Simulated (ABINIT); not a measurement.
## A GW run on SiC (P6_3mc) in ABINIT, with inputs changed

Aim: change inputs of a GW run on SiC (P6_3mc) and see what moves.

Program: ABINIT 10.8.3. Level of theory: PBE and many-body steps on it, plane waves. Results are calculated unless marked as measured.

## 1. The starting structure

It takes space group P6_3mc (No. 186, hexagonal). The conventional cell has a = 3.074 Å, b = 3.074 Å, c = 5.045 Å, α = 90.00°, β = 90.00°, γ = 120.00°. Si has 4 C at 1.88 to 1.90 Å nearest. C has 4 Si at 1.88 to 1.90 Å nearest. Farther neighbours are not listed.

The cell and positions are those that the Materials Project relaxed with its own functionals (PBE, PBE+U or r2SCAN), kept fixed.

## 2. Screening, 6×6×4 mesh, 180 bands, screening to 228.6 eV

This step: ABINIT 10.8.3; RPA screening on PBE, plane waves, norm-conserving pseudopotentials.

The RPA dielectric matrix is built and inverted for each q.

run.abi reads:

```
acell 3*1.0 Angstrom
rprim 
  3.073513928196 0.000000000001 0.000000000000
  -1.536756964099 2.661741140703 0.000000000000
  0.000000000000 0.000000000000 5.045247710000
ntypat 2
znucl 14 6
natom 4
typat 1 1 2 2
xred 
  0.333333333333 0.666666666667 0.499602400000
  0.666666666667 0.333333333333 0.999602400000
  0.333333333333 0.666666666667 0.875397600000
  0.666666666667 0.333333333333 0.375397600000
pp_dirpath "pseudos"
pseudos "Si.upf, C.upf"
ecut 37
ngkpt 6 6 4
nshiftk 1
shiftk 0 0 0
kptopt 1
chksymbreak 0
istwfk *1
occopt 1
irdwfk 1
optdriver 3
nband 180
ecuteps 8.4
inclvkb 2
awtr 1
symchi 1
indata_prefix "in"
outdata_prefix "out"
tmpdata_prefix "tmp"
```

On the command line:

```
$ OMP_NUM_THREADS=1 mpirun -n 4 abinit run.abi > log
```

Output:

```text
.Version 10.8.3 of ABINIT. v10.8.2 released Aug 2026.

 Symmetries : space group P6_3 m c (#186); Bravais hP (primitive hexag.)
[... echo of the input left out ...]
== DATASET  1 ==================================================================
-   mpi_nproc: 4, omp_nthreads: 1 (-1 if OMP is not activated)

--- !DatasetInfo
iteration_state: {dtset: 1, }
dimensions: {natom: 4, nkpt: 21, mband: 180, nsppol: 1, nspinor: 1, nspden: 1, mpw: 3015, }
cutoff_energies: {ecut:  37.0, pawecutdg:  -1.0, }
electrons: {nelect:   1.60000000E+01, charge:   0.00000000E+00, occopt:   1.00000000E+00, tsmear:   1.00000000E-02, }

 SCREENING: Calculation of the susceptibility and dielectric matrices

 Based on a program developped by R.W. Godby, V. Olevano, G. Onida, and L. Reining.
 Incorporated in ABINIT by V. Olevano, G.-M. Rignanese, and M. Torrent.
.Using double precision arithmetic ; gwpc =  8

[... cell and pseudopotentials left out ...]
--------------------------------------------------------------------------------

 ==== K-mesh for the wavefunctions ====
 Number of points in the irreducible wedge :    21
[... list of points left out ...]
 Together with 12 symmetry operations and time-reversal symmetry
 yields   144 points in the full Brillouin Zone.

 ==== Q-mesh for the screening function ====
 Number of points in the irreducible wedge :    21
[... list of points left out ...]
 Together with 12 symmetry operations and time-reversal symmetry
 yields   144 points in the full Brillouin Zone.

 setmesh: FFT mesh size selected  =    24x   24x   40
          total number of points  =        23040

 vcoul_init : cutoff-mode = AUXILIARY_FUNCTION
 q-points for optical limit:   1
     1)      0.000010    0.000020    0.000030

- screening: taking advantage of time-reversal symmetry
- Maximum band index for partially occupied states nbvw = 8
- Remaining bands to be divided among processors   nbcw = 172
- Number of bands treated by each node ~43

 Number of electrons calculated from density =   16.0000; Expected =   16.0000
 average of density, n =  0.057443
 r_s =    1.6078
 omega_plasma =   23.1193 [eV]

 calculating chi0 at frequencies [eV] :
  1    0.000000E+00    0.000000E+00
  2    0.000000E+00    2.311935E+01

--------------------------------------------------------------------------------
  q-point number  1        q = ( 0.000000, 0.000000, 0.000000) [r.l.u.]
--------------------------------------------------------------------------------
[... chi0 elements left out ...]
 For q-point:  0.000010 0.000020 0.000030
  dielectric constant =   6.8547
  dielectric constant without local fields =   7.5085

  Average fulfillment of the sum rule on Im[epsilon] for q-point    1 :     91.91  [%]
[... wings left out ...]
  q-point number  2        q = ( 0.166667, 0.000000, 0.000000) [r.l.u.]
--------------------------------------------------------------------------------
[... chi0 elements left out ...]
  Average fulfillment of the sum rule on Im[epsilon] for q-point    2 :     95.04  [%]

 [... 19 further q-points ...]
```

It took 5 min on 4 MPI ranks of Arm Neoverse V1, shared host; peak memory 2.1 GiB.

Numbers from this step:

```
ε∞ with local fields, on this mesh, along the program's q direction : 6.855
the same without local fields                                       : 7.508
plasma frequency                                                    : 23.12 eV
plane waves in the screening matrix                                 : 313
```

Local fields lower ε∞ by 9 %.

## 3. Base

The self-energy is evaluated for the states that the input lists, and the levels follow from it, in one-shot runs by the linearised quasiparticle equation.

This step: G0W0 on PBE, plane waves, norm-conserving pseudopotentials.

Changes to run.abi since step 2:

```diff
@@ -25,8 +25,19 @@
 irdwfk 1
-optdriver 3
+optdriver 4
 nband 180
+gwcalctyp 0
+ecutsigx 37
+symsigma 1
+nkptgw 3
+kptgw 
+  0.0000000000 0.0000000000 0.0000000000
+  0.3333333333 0.3333333333 0.0000000000
+  0.5000000000 0.0000000000 0.0000000000
+bdgw 
+  7 10
+  6 10
+  7 10
 ecuteps 8.4
-inclvkb 2
-awtr 1
-symchi 1
+irdscr 1
+ppmodel 1
 indata_prefix "in"
```

Output:

```text
.Version 10.8.3 of ABINIT. v10.8.2 released Aug 2026.

 Symmetries : space group P6_3 m c (#186); Bravais hP (primitive hexag.)
[... echo of the input left out ...]
== DATASET  1 ==================================================================
-   mpi_nproc: 4, omp_nthreads: 1 (-1 if OMP is not activated)

--- !DatasetInfo
iteration_state: {dtset: 1, }
dimensions: {natom: 4, nkpt: 21, mband: 180, nsppol: 1, nspinor: 1, nspden: 1, mpw: 3015, }
cutoff_energies: {ecut:  37.0, pawecutdg:  -1.0, }
electrons: {nelect:   1.60000000E+01, charge:   0.00000000E+00, occopt:   1.00000000E+00, tsmear:   1.00000000E-02, }

 SIGMA: Calculation of the GW corrections

 Based on a program developped by R.W. Godby, V. Olevano, G. Onida, and L. Reining.
 Incorporated in ABINIT by V. Olevano, G.-M. Rignanese, and M. Torrent.
.Using double precision arithmetic ; gwpc =  8

[... cell and pseudopotentials left out ...]
--------------------------------------------------------------------------------

 ==== K-mesh for the wavefunctions ====
 Number of points in the irreducible wedge :    21
[... list of points left out ...]
 Together with 12 symmetry operations and time-reversal symmetry
 yields   144 points in the full Brillouin Zone.

 ==== Q-mesh for screening function ====
 Number of points in the irreducible wedge :    21
[... list of points left out ...]
 Together with 12 symmetry operations and time-reversal symmetry
 yields   144 points in the full Brillouin Zone.

 vcoul_init : cutoff-mode = AUXILIARY_FUNCTION
 q-points for optical limit:   1
     1)      0.000010    0.000020    0.000030
 setmesh: FFT mesh size selected  =    27x   27x   54
          total number of points  =        39366

 Number of electrons calculated from density =   16.0000; Expected =   16.0000
 average of density, n =  0.057443
 r_s =    1.6078
 omega_plasma =   23.1193 [eV]

 === KS Band Gaps ===
  >>>> For spin  1
   Minimum direct gap =   3.9851 [eV], located at k-point      :   0.5000  0.0000  0.0000
   Fundamental gap    =   2.2753 [eV], Top of valence bands at :   0.0000  0.0000  0.0000
                                       Bottom of conduction at :   0.3333  0.3333  0.0000
 SIGMA fundamental parameters:
 PLASMON POLE MODEL  1
 number of plane-waves for SigmaX                 2973
 number of plane-waves for SigmaC and W            313
 number of plane-waves for wavefunctions          2973
 number of bands                                   180
 number of independent spin polarizations            1
 number of spinorial components                      1
 number of k-points in IBZ                          21
 number of q-points in IBZ                          21
 number of symmetry operations                      12
 number of k-points in BZ                          144
 number of q-points in BZ                          144
 number of frequencies for dSigma/dE                 9
 frequency step for dSigma/dE [eV]                0.25
 number of omega for Sigma on real axis              0
 max omega for Sigma on real axis  [eV]           0.00
 zcut for avoiding poles [eV]                     0.10

 EPSILON^-1 parameters (SCR file):
 dimension of the eps^-1 matrix on file            313
 dimension of the eps^-1 matrix used               313
 number of plane-waves for wavefunctions          2973
 number of bands                                   180
 number of q-points in IBZ                          21
 number of frequencies                               2
 number of real frequencies                          1
 number of imag frequencies                          1

 matrix elements of self-energy operator (all in [eV])

 Perturbative Calculation

--- !SelfEnergy_ee
iteration_state: {dtset: 1, }
kpoint     : [   0.000,    0.000,    0.000, ]
spin       : 1
KS_gap     :    4.820
QP_gap     :    5.706
Delta_QP_KS:    0.886
data: !SigmaeeData |
     Band     E0 <VxcDFT>   SigX SigC(E0)      Z dSigC/dE  Sig(E)    E-E0       E
        7   7.012 -15.027 -17.600   1.905   0.792  -0.262 -15.556  -0.529   6.483
        8   7.012 -15.027 -17.600   1.905   0.792  -0.262 -15.556  -0.529   6.483
        9  11.832 -12.163  -6.994  -4.727   0.806  -0.240 -11.806   0.357  12.189
       10  13.231 -12.779  -7.194  -5.174   0.793  -0.261 -12.453   0.326  13.557

--- !SelfEnergy_ee
iteration_state: {dtset: 1, }
kpoint     : [   0.333,    0.333,    0.000, ]
spin       : 1
KS_gap     :    6.117
QP_gap     :    7.179
Delta_QP_KS:    1.062
data: !SigmaeeData |
     Band     E0 <VxcDFT>   SigX SigC(E0)      Z dSigC/dE  Sig(E)    E-E0       E
        6   2.959 -13.062 -17.039   2.850   0.781  -0.281 -13.942  -0.880   2.078
        7   2.959 -13.062 -17.039   2.850   0.781  -0.281 -13.942  -0.880   2.078
[...]
--- !SelfEnergy_ee
iteration_state: {dtset: 1, }
kpoint     : [   0.500,    0.000,    0.000, ]
spin       : 1
KS_gap     :    3.985
QP_gap     :    4.901
Delta_QP_KS:    0.916
data: !SigmaeeData |
     Band     E0 <VxcDFT>   SigX SigC(E0)      Z dSigC/dE  Sig(E)    E-E0       E
[...]
8   5.813 -14.520 -17.600   2.215   0.789  -0.267 -15.202  -0.683   5.130
        9   9.798 -10.579  -6.048  -4.246   0.821  -0.218 -10.345   0.234  10.032
       10  11.240 -11.760  -6.959  -4.342   0.809  -0.236 -11.389   0.371  11.611

== END DATASET(S) ==============================================================
================================================================================

 -outvars: echo values of variables after computation  --------
           etotal      0.0000000000E+00
            nband         180
             nkpt          21
          spgroup         186
 [... the other variables as echoed above ...]

 Calculation completed.
```

It took 85 s on 4 MPI ranks; peak memory 2.3 GiB.

Numbers from this step:

| Item | Value |
| --- | --- |
| G0W0 gap on the points computed | 2.981 eV |
| starting gap on the mesh | 2.275 eV |
| k of the valence top | 0, 0, 0 |
| k of the conduction bottom | 0.3333, 0.3333, 0 |
| Z at the valence top | 0.792 |
| Z at the conduction bottom | 0.824 |
| least direct G0W0 gap on the computed points | 4.902 eV |

The gap on the mesh goes from 2.28 eV to 2.98 eV, a correction of +0.71 eV.

## 4. Coulomb singularity

Changes to run.abi since step 3:

```diff
@@ -42,2 +42,3 @@
 ppmodel 1
+gw_icutcoul 0
 indata_prefix "in"
```

Output:

```text
.Version 10.8.3 of ABINIT. v10.8.2 released Aug 2026.

 Symmetries : space group P6_3 m c (#186); Bravais hP (primitive hexag.)
[... echo of the input left out ...]
== DATASET  1 ==================================================================
-   mpi_nproc: 4, omp_nthreads: 1 (-1 if OMP is not activated)

--- !DatasetInfo
iteration_state: {dtset: 1, }
dimensions: {natom: 4, nkpt: 21, mband: 180, nsppol: 1, nspinor: 1, nspden: 1, mpw: 3015, }
cutoff_energies: {ecut:  37.0, pawecutdg:  -1.0, }
electrons: {nelect:   1.60000000E+01, charge:   0.00000000E+00, occopt:   1.00000000E+00, tsmear:   1.00000000E-02, }

 SIGMA: Calculation of the GW corrections

 Based on a program developped by R.W. Godby, V. Olevano, G. Onida, and L. Reining.
 Incorporated in ABINIT by V. Olevano, G.-M. Rignanese, and M. Torrent.
.Using double precision arithmetic ; gwpc =  8

[... cell and pseudopotentials left out ...]
--------------------------------------------------------------------------------

 ==== K-mesh for the wavefunctions ====
 Number of points in the irreducible wedge :    21
[... list of points left out ...]
 Together with 12 symmetry operations and time-reversal symmetry
 yields   144 points in the full Brillouin Zone.

 ==== Q-mesh for screening function ====
 Number of points in the irreducible wedge :    21
[... list of points left out ...]
 Together with 12 symmetry operations and time-reversal symmetry
 yields   144 points in the full Brillouin Zone.

 === Spherical cutoff ===

  Cutoff radius .........    21.2350 [Bohr]
  Volume of the sphere ..   40109.07 [Bohr^3]
 q-points for optical limit:   1
     1)      0.000010    0.000020    0.000030
 setmesh: FFT mesh size selected  =    27x   27x   54
          total number of points  =        39366

[...]
number of plane-waves for wavefunctions          2973
 number of bands                                   180
 number of q-points in IBZ                          21
 number of frequencies                               2
 number of real frequencies                          1
 number of imag frequencies                          1

 matrix elements of self-energy operator (all in [eV])

 Perturbative Calculation

--- !SelfEnergy_ee
iteration_state: {dtset: 1, }
kpoint     : [   0.000,    0.000,    0.000, ]
spin       : 1
KS_gap     :    4.820
QP_gap     :    5.656
Delta_QP_KS:    0.835
data: !SigmaeeData |
     Band     E0 <VxcDFT>   SigX SigC(E0)      Z dSigC/dE  Sig(E)    E-E0       E
        7   7.012 -15.027 -17.630   1.981   0.796  -0.256 -15.522  -0.495   6.517
        8   7.012 -15.027 -17.630   1.981   0.796  -0.256 -15.522  -0.495   6.517
        9  11.832 -12.163  -6.993  -4.748   0.808  -0.238 -11.822   0.341  12.173
[...]
--- !SelfEnergy_ee
iteration_state: {dtset: 1, }
kpoint     : [   0.333,    0.333,    0.000, ]
spin       : 1
KS_gap     :    6.117
QP_gap     :    7.115
Delta_QP_KS:    0.998
data: !SigmaeeData |
     Band     E0 <VxcDFT>   SigX SigC(E0)      Z dSigC/dE  Sig(E)    E-E0       E
[...]
--- !SelfEnergy_ee
iteration_state: {dtset: 1, }
kpoint     : [   0.500,    0.000,    0.000, ]
spin       : 1
KS_gap     :    3.985
QP_gap     :    4.826
Delta_QP_KS:    0.841
data: !SigmaeeData |
     Band     E0 <VxcDFT>   SigX SigC(E0)      Z dSigC/dE  Sig(E)    E-E0       E
[...]
9   9.798 -10.579  -6.050  -4.312   0.821  -0.218 -10.401   0.178   9.976
       10  11.240 -11.760  -6.970  -4.364   0.810  -0.234 -11.415   0.345  11.584

== END DATASET(S) ==============================================================
================================================================================

 -outvars: echo values of variables after computation  --------
           etotal      0.0000000000E+00
            nband         180
             nkpt          21
          spgroup         186
 [... the other variables as echoed above ...]

 Calculation completed.
```

The job ended after 85 s (4 MPI ranks; peak memory 2.3 GiB).

This step gave:

| Quantity | Value |
| --- | --- |
| G0W0 gap on the points computed | 2.875 eV |
| starting gap on the mesh | 2.275 eV |
| k of the valence top | 0, 0, 0 |
| k of the conduction bottom | 0.3333, 0.3333, 0 |
| Z at the valence top | 0.796 |
| Z at the conduction bottom | 0.824 |
| least direct G0W0 gap on the computed points | 4.826 eV |

Against G0W0 in ABINIT (6×6×4 mesh, 180 bands, screening to 228.6 eV, Godby-Needs plasmon pole), the gap moves by −0.106 eV.

## 5. The runs together

Times are wall times on 4 MPI ranks of Arm Neoverse V1, shared host, good to a factor of about two. A run's time includes the screening step that it read.

```csv
run,mesh,bands,screening cutoff (eV),DFT gap (eV),gap on the mesh (eV),direct (eV),ε∞ used,time
base,6×6×4,180,228.6,2.275,2.981,4.902,6.85,6.4 min
Coulomb singularity,6×6×4,180,228.6,2.275,2.875,4.826,6.85,6.4 min
```

## 6. Summary of results

```yaml
base: 2.981 eV
coulomb_singularity: 2.875 eV
known_limits: not at the basis limit
```

What this shows: Coulomb singularity: −0.106 eV against base (keys changed: gw_icutcoul). Bands and cutoff are finite, so the gap is not at the basis limit. The miss can reach some tenths of an eV and take either sign; the mesh is an error of its own. In the G0W0 runs levels were corrected at 3 k points alone, so a gap called «on the mesh» is the least over those, and an edge elsewhere would be missed.

[Paths, hosts, dates, memory and timing lines, banners, echoed tables and standing remarks are left out of the program output.]

[Logs are printed without paths, hosts, clocks, repeated set-up lines and the standing remarks that a program may print on its own settings, such as how far it seeks lower states.]

[Runs of the session that timed out or met a known fault of the program may be left out.]

[Hosts, paths, dates, database ids (printed as entryN), source tags and the programs' standing remarks are cut or masked in the printed files.]

[G0W0 gaps are taken among the corrected bands and points alone; a level outside them can change the order at an edge.]

[Where the unnamed code stands beside ABINIT at settings called matched, ABINIT's density can come from a denser mesh and the files from another edition; pairs whose starting gaps differed by over 0.03 eV were left out, so agreement reads better than it is.]
